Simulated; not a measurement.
# Grüneisen parameters and expansion of GaSb (F-43m), part 2 of 4

Wanted: mode Grüneisen parameters of GaSb and a free-energy fit over volumes.

DFT LDA, scalar-relativistic, plane waves, PAW.

So far. Step 2 (A first coarse run): The start is under -1.6 GPa at this level and looks like a metal on this mesh. Step 4 (Tight relaxation): The residual pressure is -2.4e-5 GPa, small enough for phonons.

The database entry behind the starting cell differs from later determinations by our own check (about 0.4 % long), so it need not match the best structure at ambient conditions.

### Step 5. Phonons, occupations Methfessel-Paxton, smearing width 0.15 eV

The same q-mesh and k-mesh are kept at every volume, so that much of their error can cancel in the differences.

Contents of input.yaml:

```yaml
crystal:
  lattice:
    - [0.0, 3.0242603374, 3.0242603374]
    - [3.0242603374, 0.0, 3.0242603374]
    - [3.0242603374, 3.0242603374, 0.0]
  atoms:
    - { symbol: Ga, position: [0.0, 0.0, 0.0] }
    - { symbol: Sb, position: [0.25, 0.25, 0.25] }
kpoints:
  mp_grid: { grid: [12, 12, 12] }
hamiltonian:
  xc: lda
scf:
  occupations: { method: methfessel_paxton, width: 0.15 }
output:
  eigenvalues: true
phonons:
  method: dfpt
  qmesh: [4, 4, 4]
  temperatures: { t_max: 1000, t_step: 50 }
  qpath:
    path:
      - [[0.0, 0.0, 0.0], [-0.5, -0.5, 0.0], [-0.375, -0.375, 0.25]]
      - [[-0.375, 0.0, 0.375], [0.0, 0.0, 0.0], [0.0, 0.0, 0.5], [-0.5, -0.25, 0.25], [-0.5, -0.5, 0.0]]
    npoints: 10
```

Command:

```bash
$ dft run input.yaml --threads 4 --pin off --max-ram 8192MiB --backend cpu --events-out ev --progress --plain --runs-dir out
```

Numbers of over 12 decimals in the logs are rounded to 6 here.

Output:

```text
Warning: phonons: the dynamical matrix that this run interpolates holds no multipole term above the dipole-dipole one, and a site of this crystal is no centre of inversion, so its interpolated transverse optical and acoustic branches and sound speeds can stay off near Gamma, and the density of states and the thermodynamics with them. What a run solves at a wave vector of phonons.qpoints, Gamma apart, where the deck admits one, is free of this, and under fd what a larger phonons.supercell samples
[...]
Crystal: 2 atoms, lattice volume = 55.321 Å³
Basis set: ecut = 420 eV, 1067 PW (Γ), exchange–correlation on 60×60×60 points (8 copies of the dense FFT grid, shifted against one another)
Bands: 18, of which v1, the nominal top of the filled ones, is band 14 counted from 1 (13 counted from 0)
Symmetry: 24 space group operations
k-points: 72 of 1728 (time reversal used)
[...]
SCF iter   1: F=—  HF=-10043.056967 eV  |F-HF|=—  |Δ(HF+E_count)|=         —  Δρ=5.86e-3  dr2=8.74e-3  ethr=1.77e-3  ⟨swp⟩=5.2  Hψ=6508  notcnv=0
[...]
SCF iter  11: F=-10043.053147 eV  HF=-10043.053147 eV  |F-HF|=3.64e-12  |Δ(HF+E_count)|=  2.55e-11  S|Δr|=    0.00e0  Δρ=8.39e-8  dr2=3.43e-12  ethr=1.00e-12  ⟨swp⟩=5.0  Hψ=5941  notcnv=0
SCF 1 converged in 11 iterations: F = -10043.053147 eV  dr2 = 3.43e-12
[...]
SCF iter   5: F=-10043.053147 eV  HF=-10043.053147 eV  |F-HF|=3.64e-12  |Δ(HF+E_count)|=  7.28e-12  S|Δr|=    0.00e0  Δρ=3.16e-8  dr2=5.61e-13  ethr=1.00e-12  ⟨swp⟩=3.2  Hψ=3104  notcnv=0
SCF 2 converged in 5 iterations: F = -10043.053147 eV  dr2 = 5.61e-13
k-points: 280 of 1728 (irreducible under 4 space group operations, time reversal used)
[...]
SCF iter   4: F=-10043.053232 eV  HF=-10043.053232 eV  |F-HF|=5.82e-11  |Δ(HF+E_count)|=  4.62e-10  Δρ=5.30e-7  dr2=7.22e-11  ethr=1.00e-12  ⟨swp⟩=4.5  Hψ=20776  notcnv=0
SCF 3 converged in 4 iterations: F = -10043.053232 eV  dr2 = 7.22e-11
NSCF: frozen V_eff on 26 k-points
DFPT response loops at Γ: preconditioner auto → Resta (q_TF=auto, 2.436 Å⁻¹)  ε∞=30.0 (no band partly filled); β = 1.00, the filter's whole step (`scf.mixing.beta` (0.50) is not read by the response loops at its default; to damp them type it under 1.00, their step now; it binds the ground state too); Broyden in place of MSR1
── the response to a field inside a basis, on 14×14×14 k-points: an SCF that follows is theirs, and a resumed run solves both again ──
Bands: 15, of which v1, the nominal top of the filled ones, is band 14 counted from 1 (13 counted from 0)
k-points: 280
[...]
Eigensolver: Dense (280 Hₖ)
SCF iter   1: F=—  HF=-10043.052839 eV  |F-HF|=—  |Δ(HF+E_count)|=         —  Δρ=1.04e-4  dr2=3.16e-6  ethr=1.00e-1
[...]
SCF iter   4: F=-10043.052837 eV  HF=-10043.052837 eV  |F-HF|=9.90e-9  |Δ(HF+E_count)|=   1.57e-7  Δρ=4.15e-6  dr2=8.16e-9  ethr=3.31e-10
SCF 1 converged in 4 iterations: F = -10043.052837 eV  dr2 = 8.16e-9
[...]
DFPT response loops at q = (0, 0, 0) (fractional): preconditioner auto → Kerker (q_TF=auto, 2.436 Å⁻¹) (partly filled bands, converged f_vac=0.070); β = 1.00, the filter's whole step (`scf.mixing.beta` (0.50) is not read by the response loops under this deck's `scf.mixing.preconditioner`; to damp them name `kerker` or `kerker_dos`, under which they read `scf.mixing.beta`, and type it under 1.00, their step now; both keys bind the ground state too); Broyden in place of MSR1
[...]
SCF converged after 11 iterations
[...]
Free energy (F): -10043.053147 eV
[...]
Internal energy: -10043.053354 eV  (E = F + TS)
E sigma→0 (E₀):  -10043.053199 eV
Entropy (-TS):   0.000206 eV (0.103 meV/atom)
Fermi energy:    7.861934 eV
[...]
--- Band table (eV; the first three rows and the last of 72) ---
  k-point 0: bands = [... 10 lower, -3.9421, 7.8369, 7.8369, 7.8369, 7.9034, 10.6036, 10.6036, 10.6036]
  k-point 1: bands = [... 10 lower, -3.8677, 6.5060, 7.7063, 7.7063, 8.7589, 10.7808, 10.7808, 10.8679]
  k-point 2: bands = [... 10 lower, -3.6489, 5.0633, 7.4133, 7.4133, 8.8397, 11.1667, 11.1667, 11.8097]
  k-point 71: bands = [... 10 lower, -1.3288, 0.9822, 4.3250, 4.5502, 11.5807, 12.1191, 12.2651, 12.5608]
--- Phonons (Γ-DFPT): 2 representative perturbations + reference (Σ response iterations 6) ---
  ASR residual: 4.383e-5 → 0.000e0 eV/Å²; symmetrization residual: 1.912e-5 eV/Å²
  ASR residual per site (eV/Å²): 2.22e-5 4.38e-5
  Γ frequencies (cm⁻¹): 0.00 0.00 0.00 223.64 223.64 223.64
  Unit cell's response to a homogeneous field: 3 representative field directions (Σ response iterations 18)
  ε∞ (high-frequency dielectric tensor):
       20.479992     0.000000    -0.000000
        0.000000    20.479992     0.000000
       -0.000000     0.000000    20.479992
  ε⁰ (static dielectric tensor): not given — the deck does not say what the cell's rigid motions are, and on a molecule in a box or a wire the rigid rotations would enter the sum over the modes at Γ. For a crystal or a slab, whose only rigid motions are the translations, set phonons.rigid_motions: translations.
  Born effective charges Z* (e; rows j = field, columns β = displacement):
    site 0:
         1.65784   -0.00000    0.00000
         0.00000    1.65784   -0.00000
        -0.00000    0.00000    1.65784
    site 1:
        -1.65784    0.00000   -0.00000
        -0.00000   -1.65784    0.00000
         0.00000   -0.00000   -1.65784
  Z* charge neutrality: 1.516e-4 e pre-enforcement
  solved inside a basis spanned on the 12×12×12 k-mesh, on 14×14×14 k-points transformed towards the longest dipole: ε∞ is read to err by 5.9e-2, Z* by 1.6e-2 e; Z* is corrected for what the basis lacks
  optical modes at Γ without the LO–TO term, one row a degenerate level:
      ω (cm⁻¹)  modes    IR ((D/Å)²/amu)
        223.64      3             4.2906
  optical modes at Γ + LO–TO along q̂ = [1.0000, 0.0000, 0.0000]:
      ω (cm⁻¹)  modes    IR ((D/Å)²/amu)
        223.64      2             2.8604
        229.58      1             1.4302
  optical modes at Γ + LO–TO along q̂ = [0.0000, 1.0000, 0.0000]:
      ω (cm⁻¹)  modes    IR ((D/Å)²/amu)
        223.64      2             2.8604
        229.58      1             1.4302
  optical modes at Γ + LO–TO along q̂ = [0.0000, 0.0000, 1.0000]:
      ω (cm⁻¹)  modes    IR ((D/Å)²/amu)
        223.64      2             2.8604
        229.58      1             1.4302
--- Phonons (arbitrary-q DFPT): 8 irreducible q on the 4×4×4 mesh ---
  q = [0.0000, 0.0000, 0.0000] (star 1, of the zone-centre solve; hermiticity 4.69e-6, symmetrization 2.75e-12): -0.00 -0.00 -0.00 223.64 223.64 223.64
  q = [0.0000, 0.0000, 0.2500] (star 8, 2 solved perturbations on 936 of 1728 k-point pairs; hermiticity 2.70e-6, symmetrization 6.12e-13): 37.48 37.48 100.22 220.00 220.00 222.68
[...]
q = [0.0000, 0.2500, 0.2500] (star 6, 4 solved perturbations in 1608 linear systems a pass and spin channel, the states on 510 of 1728 k-point pairs; hermiticity 4.75e-6, symmetrization 2.91e-13): 50.46 50.46 102.19 212.36 212.36 226.51
[...]
sum rule: each row above includes the acoustic sum rule's correction from the zone centre's row sums; it moved no ω² by more than (0.31 cm⁻¹)²
  mesh force constants: q→R imaginary residual 2.01e-18; ASR residual 4.383e-5 → 0.000e0 eV/Å²; symmetrization residual 8.882e-15 eV/Å²
  interpolated dispersion: 63 rows × 6 modes
  density of states and harmonic sums: on the 20×20×20 q-mesh, interpolated from the force constants of a 4×4×4 supercell (with the dipole–dipole term)
  largest difference from the sums on the solved wave vectors: F 1.16e-2 eV, S 1.56e-5 and C_V 4.01e-6 eV/K
  zero-point energy: 0.054362 eV/cell   skipped modes (ω ≤ 0): 3   left out of the sums: 6.25e-5 of the cell's modes: C_V's classical limit lies that fraction below 3 k_B per atom; for a crystal, a wire or a layer, F and S can be off by more, and a phonons.interpolated_qmesh denser along its periods is the remedy for the sampling
```

Wall time 5.5 min (4 threads of Arm Neoverse V2, shared host); peak memory 3.9 GiB; 21 min of CPU time.

This step gave:

```
Γ frequencies                            : 0, 0, 0, 223.6, 223.6, 223.6 cm⁻¹ (negative: imaginary)
lowest frequency on the path             : 0 cm⁻¹
zero-point energy                        : 0.05436 eV/cell
point group                              : -43m
highest frequency                        : 230.3 cm⁻¹
Debye temperature from the second moment : 301 K
```

LO-TO term included. Phonon branches along the path, in cm⁻¹:

```tsv
point	branch 1	branch 2	branch 3	branch 4	branch 5	branch 6
Γ	0	0	0	224	224	230
halfway	50	50	102	212	212	226
X	53	53	160	208	210	210
halfway	56	62	155	200	210	214
U	60	75	145	187	210	217
jump to K	60	75	145	187	210	217
halfway	44	67	103	212	218	221
Γ	0	0	0	224	224	230
halfway	38	38	100	220	220	223
L	43	43	154	201	219	219
halfway	58	71	139	189	214	218
W	75	78	140	182	211	214
halfway	64	66	151	194	212	212
X	53	53	160	208	210	210
```

The phonon branches as a text plot (rows in cm⁻¹):

```
    225 |********            ****************
    216 |   **** ***  ************          ********************
    206 |       ************   *               **        ***   **
    197 |              **    **                  *****        *
    187 |                ****                         ***   **
    177 |                                                ***
    168 |
    158 |           ****                         *            ***
    149 |         **    ***                     * ***       **
    139 |        *         *                   *     *******
    129 |                   ***               *
    120 |       *                            *
    110 |                      *
    101 |      *                *           *
     91 |                        *
     82 |    **            **              *             ***
     72 |               ***  ***  **                  ********
     62 |   *          * ****   *         *         ****     **
     53 |      **********    *** *  *              ***         **
     43 |  * **                 * **     *   *******
     34 |   *                    ***       **
     24 | **                        **  * *
     14 | *                          *   *
      5 |*                            ***
         Γ           X  U|K            Γ         L        W     X
```

The phonon density of states has structure finer than the step of the table below, so its rows give means over 10 cm⁻¹, whole bins alone (the curve runs from 1 to 231 cm⁻¹). Peaks (cm⁻¹: height): 55.0: 0.0759, 139.0: 0.0545, 219.0: 0.242.

Tetrahedra on 20 20 20, mean over bins of 2 cm⁻¹. Phonon density of states against wavenumber; means over each step:

```tsv
wavenumber (cm⁻¹)	phonon density of states (1/cm⁻¹/cell)
10	4.1e-4
20	0.00193
30	0.00534
40	0.0190
50	0.0481
60	0.0615
70	0.0498
80	0.0202
90	0.00325
100	0.00468
110	0.00688
120	0.0107
130	0.0197
140	0.0371
150	0.0104
160	9.9e-4
170	0
180	0.00661
190	0.0308
200	0.0290
210	0.0978
220	0.128
```

Harmonic. Thermo, by row:

```tsv
T (K)	F_vib (meV/atom)	S (J/mol-atom/K)	C_V (J/mol-atom/K)
0	27.18	0	0
50	26.11	5.959	9.202
100	20.64	15.03	17.08
150	10.78	22.75	20.72
200	-2.68	28.97	22.39
250	-19.05	34.06	23.25
300	-37.84	38.35	23.74
350	-58.69	42.03	24.05
400	-81.33	45.26	24.25
450	-105.5	48.12	24.39
500	-131.2	50.7	24.5
550	-158.1	53.04	24.57
600	-186.1	55.18	24.63
650	-215.2	57.15	24.68
700	-245.3	58.98	24.71
750	-276.3	60.69	24.74
800	-308.2	62.29	24.77
850	-340.9	63.79	24.79
900	-374.3	65.21	24.8
950	-408.4	66.55	24.82
1000	-443.2	67.82	24.83
```

Phonopy on the run's constants, 17x17x17 mesh, Gaussian sigma 2.0 cm⁻¹. Table of modes by wavenumber; read off at these points; values in 1/cm⁻¹/cell:

```tsv
wavenumber (cm⁻¹)	Ga	Sb
-5.0	6.2e-7	1.2e-6
0.0	4.0e-5	7.6e-5
5.0	2.5e-6	1.3e-5
10.0	2.1e-4	3.6e-4
15.0	3.5e-4	6.2e-4
20.0	6.6e-4	0.00116
25.0	0.00129	0.00222
30.0	0.00201	0.00341
35.0	0.00310	0.00521
40.0	0.00616	0.0102
45.0	0.0153	0.0249
50.0	0.0164	0.0259
55.0	0.0275	0.0418
56.3	0.0280	0.0425
60.0	0.0225	0.0338
65.0	0.0198	0.0295
70.0	0.0201	0.0289
75.0	0.0224	0.0316
80.0	0.00577	0.00824
85.0	8.0e-4	0.00164
90.0	0.00105	0.00218
95.0	0.00122	0.00261
100.0	0.00173	0.00384
105.0	0.00127	0.00294
110.0	0.00207	0.00502
115.0	0.00231	0.00593
120.0	0.00275	0.00768
125.0	0.00345	0.0110
130.0	0.00388	0.0149
135.0	0.00504	0.0282
140.0	0.00441	0.0367
145.0	0.00174	0.0170
150.0	8.8e-4	0.0103
155.0	2.0e-4	0.00438
160.0	9.4e-6	8.5e-4
165.0	0	8.1e-6
170.0	0	0
175.0	1.1e-5	0
180.0	0.00363	2.0e-4
185.0	0.0241	0.00234
190.0	0.0257	0.00380
195.0	0.0252	0.00487
200.0	0.0250	0.00633
205.0	0.0193	0.00729
210.0	0.0648	0.0394
215.0	0.104	0.0651
218.1	0.116	0.0732
220.0	0.0911	0.0567
225.0	0.0159	0.00845
230.0	0.00525	0.00276
235.0	1.2e-4	6.1e-5
240.0	0	0
```

Born charge (rows field, columns displacement) (e), principal values of the symmetric part by kind of site:

```tsv
atom	atoms with these values	low	middle	high	mean
Ga1	1	1.66	1.66	1.66	1.66
Sb2	1	-1.66	-1.66	-1.66	-1.66
```

In full for Ga1:

```
1.66 0.00 0.00
0.00 1.66 0.00
0.00 0.00 1.66
```

ε∞:

```
20.48  0.00  0.00
 0.00 20.48  0.00
 0.00  0.00 20.48
```

No LO-TO term. Modes at Γ, with each element's share of the kinetic energy:

```tsv
mode	frequency (cm⁻¹)	symmetry	Ga %	Sb %
1	0.0	T2	36	64
2	0.0	T2	36	64
3	0.0	T2	36	64
4	223.6	T2	64	36
5	223.6	T2	64	36
6	223.6	T2	64	36
```

Displacements in mode 4 (223.6 cm⁻¹), the largest set to 1:
```
Ga1 -0.45  1.00  0.39
Sb2  0.26 -0.57 -0.22
```

No mode is imaginary beyond numerical noise at the solved wavevectors.

### Step 6. A cell at another volume, V/V0 1.015

Symmetry fixes every atom, so a single point at the scaled cell gives the energy and pressure of this member.

The cell differs from the one that the last finished run ended in (a 4.277 → 4.298 Å, b 4.277 → 4.298 Å, c 4.277 → 4.298 Å).

input.yaml, the sections that differ from step 5:

```yaml
crystal:
  lattice:
    - [0.0, 3.0393066564, 3.0393066564]
    - [3.0393066564, 0.0, 3.0393066564]
    - [3.0393066564, 3.0393066564, 0.0]
  atoms:
    - { symbol: Ga, position: [0.0, 0.0, 0.0] }
    - { symbol: Sb, position: [0.25, 0.25, 0.25] }
output:
  forces: true
  stress: true
  eigenvalues: true
  write_density: true
  write_potential: true
  elf: true
  volumetric_format: npy
# kpoints, hamiltonian, scf: as in step 5
# phonons: removed
```

Output:

```text
[...]
Crystal: 2 atoms, lattice volume = 56.150 Å³
Basis set: ecut = 420 eV, 1067 PW (Γ)
Bands: 18, of which v1, the nominal top of the filled ones, is band 14 counted from 1 (13 counted from 0)
Symmetry: 24 space group operations
[...]
k-points: 72 of 1728 (time reversal used)
[...]
SCF iter   1: F=—  HF=-10043.054878 eV  |F-HF|=—  |Δ(HF+E_count)|=         —  Δρ=5.75e-3  dr2=8.73e-3  ethr=1.77e-3  ⟨swp⟩=5.2  Hψ=6517  notcnv=0
[...]
SCF iter   6: F=-10043.051066 eV  HF=-10043.051066 eV  |F-HF|=7.13e-10  |Δ(HF+E_count)|=   4.90e-8  S|Δr|=    0.00e0  Δρ=4.35e-6  dr2=9.46e-9  ethr=3.57e-10  ⟨swp⟩=9.3  Hψ=9715  notcnv=0
SCF 1 converged in 6 iterations: F = -10043.051066 eV  dr2 = 9.46e-9
[...]
SCF converged after 6 iterations
[...]
Free energy (F): -10043.051066 eV
[...]
Internal energy: -10043.051234 eV  (E = F + TS)
E sigma→0 (E₀):  -10043.051108 eV
Entropy (-TS):   0.000168 eV (0.084 meV/atom)
Fermi energy:    7.651325 eV
[...]
--- Stress (GPa, compression-positive) ---
       -0.790766      -0.000000      -0.000000
       -0.000000      -0.790766       0.000000
       -0.000000       0.000000      -0.790766
  P = ⅓ Tr σ = -0.7908 GPa (-7.908 kbar)
--- Band table (eV; the first three rows and the last of 72) ---
  k-point 0: bands = [... 10 lower, -4.0343, 7.5978, 7.6383, 7.6383, 7.6383, 10.4088, 10.4088, 10.4088]
  k-point 1: bands = [... 10 lower, -3.9613, 6.2819, 7.5112, 7.5112, 8.4972, 10.5822, 10.5822, 10.6584]
  k-point 2: bands = [... 10 lower, -3.7466, 4.8664, 7.2250, 7.2250, 8.5950, 10.9613, 10.9613, 11.5659]
  k-point 71: bands = [... 10 lower, -1.4854, 0.8479, 4.1969, 4.4201, 11.3267, 11.9136, 12.0301, 12.3634]
```

The job ended after 2.4 s (4 threads; peak memory 0.41 GiB; 7.3 s of CPU time).

Numbers from this step:

```
pressure          : -0.7908 GPa
volume per atom   : 28.08 Å³
gap on the k-mesh : 0 eV
```

ELF in the ac plane of a cell with a along [110], b along [-110] and c along [001] of the cube at fractional y = 0.000, with atoms of Ga and Sb within 0.2 Å of it. It is the smooth field of the valence electrons, not physical close to the nuclei.

Ten even steps from '_' (0.00) to '@' (0.63), each cell a mean:
```
__::++%%@@%%##%%@@**--..__::++%%@@%%##%%@@**--..
--==##@@##++++**@@@@++----==##@@##++++**@@@@++--
==**@@%%==::..--**@@%%++==**@@%%==::..--**@@%%++
++##@@**::____..++%%%%++++##@@**::____..++%%%%++
::++##**--____..++##**--::++##**--____..++##**--
..--****++----==**##==....--****++----==**##==..
__..==**##******##++::____..==**##******##++::__
____..==**######++::________..==**######++::____
______..::--==--..____________..::--==--..______
__________....____________________....__________
....__________________......__________________..
--::..____________..::----::..____________..::--
++==--::________..::==++++==--::________..::==++
======--..____..::============--..____..::======
..--====--::::--====--::..--====--::::--====--::
::..==++**********==::__::..==++**********==::__
```
Columns run along a (8.6 Å), rows up along c (6.1 Å), edges of the conventional cell, whose origin can differ from the input's. Atoms in or near the plane, at fractional coordinates: Ga at (0.50, 0.00), Ga at (0.00, 0.00), Sb at (0.75, 0.75), Sb at (0.25, 0.75).

Electrostatic potential energy in the ac plane of a cell with a along [110], b along [-110] and c along [001] of the cube at fractional y = 0.000, with atoms of Ga and Sb within 0.2 Å of it. With pseudopotentials it is smooth inside the atoms' cores, unlike the true potential.

Ten even steps from '_' (-19 eV) to '@' (11 eV), each cell a mean:
```
....--##%%######%%**........--##%%######%%**....
..--**##==::::--**##==::..--**##==::::--**##==::
**####++..______--####****####++..______--####**
@@%%##--________..**%%@@@@%%##--________..**%%@@
@@@@%%==________..**@@@@@@@@%%==________..**@@@@
@@@@%%**::____..==%%@@@@@@@@%%**::____..==%%@@@@
@@@@@@%%**====++##@@@@@@@@@@@@%%**====++##@@@@@@
@@@@@@@@@@%%%%%%@@@@@@@@@@@@@@@@@@%%%%%%@@@@@@@@
@@@@@@@@@@@@@@@@@@@@@@@@@@@@@@@@@@@@@@@@@@@@@@@@
@@@@@@@@@@@@@@@@@@@@@@@@@@@@@@@@@@@@@@@@@@@@@@@@
@@@@@@@@@@@@@@@@@@@@@@@@@@@@@@@@@@@@@@@@@@@@@@@@
@@@@@@@@@@@@@@@@@@@@@@@@@@@@@@@@@@@@@@@@@@@@@@@@
%%%%@@@@@@@@@@@@@@@@@@%%%%%%@@@@@@@@@@@@@@@@@@%%
==++##@@@@@@@@@@@@%%**====++##@@@@@@@@@@@@%%**==
....++%%@@@@@@@@@@##::......++%%@@@@@@@@@@##::..
....--##@@@@@@@@%%++........--##@@@@@@@@%%++....
```
Columns run along a (8.6 Å; values clipped at the 3rd and 97th percentile), rows up along c (6.1 Å), edges of the conventional cell, whose origin can differ from the input's. Atoms in or near the plane, at fractional coordinates: Ga at (0.50, 0.00), Ga at (0.00, 0.00), Sb at (0.75, 0.75), Sb at (0.25, 0.75).

Valence density in the ac plane of a cell with a along [110], b along [-110] and c along [001] of the cube at fractional y = 0.000, with atoms of Ga and Sb within 0.2 Å of it. It is the smooth field of the valence electrons, not physical close to the nuclei.

Values in e/Å³, 9 rows by 16 columns, each cell a mean:
```
 9  1  0  0  0  0  1  6  9  1  0  0  0  0  1  6
 0  0  1  5  7  1  0  0  0  0  1  5  7  1  0  0
 0  0  1  8 11  2  0  0  0  0  1  8 11  2  0  0
 0  0  0  1  1  0  0  0  0  0  0  1  1  0  0  0
 0  0  0  0  0  0  0  0  0  0  0  0  0  0  0  0
 0  0  0  0  0  0  0  0  0  0  0  0  0  0  0  0
 0  0  0  0  0  0  0  0  0  0  0  0  0  0  0  0
 0  0  0  0  0  0  0  0  0  0  0  0  0  0  0  0
17  1  0  0  0  0  0 10 17  1  0  0  0  0  0 10
```
Columns run along a (8.6 Å), rows up along c (6.1 Å), edges of the conventional cell, whose origin can differ from the input's. Atoms in or near the plane, at fractional coordinates: Ga at (0.50, 0.00), Ga at (0.00, 0.00), Sb at (0.75, 0.75), Sb at (0.25, 0.75).

[end of part 2 of 4]

[Logs are printed without paths, hosts, clocks, repeated set-up lines and the standing remarks that a program may print on its own settings, such as how far it seeks lower states.]

[Hosts, paths, dates, database ids (printed as entryN), source tags and the programs' standing remarks are cut or masked in the printed files.]

[A step with changed settings may run another functional than the one named; its input shows which.]

[Pressures of single members of a volume series are the stress at the run's cutoff; with an incomplete basis they can lie off −dE/dV of the same runs, and they are not shown converged.]
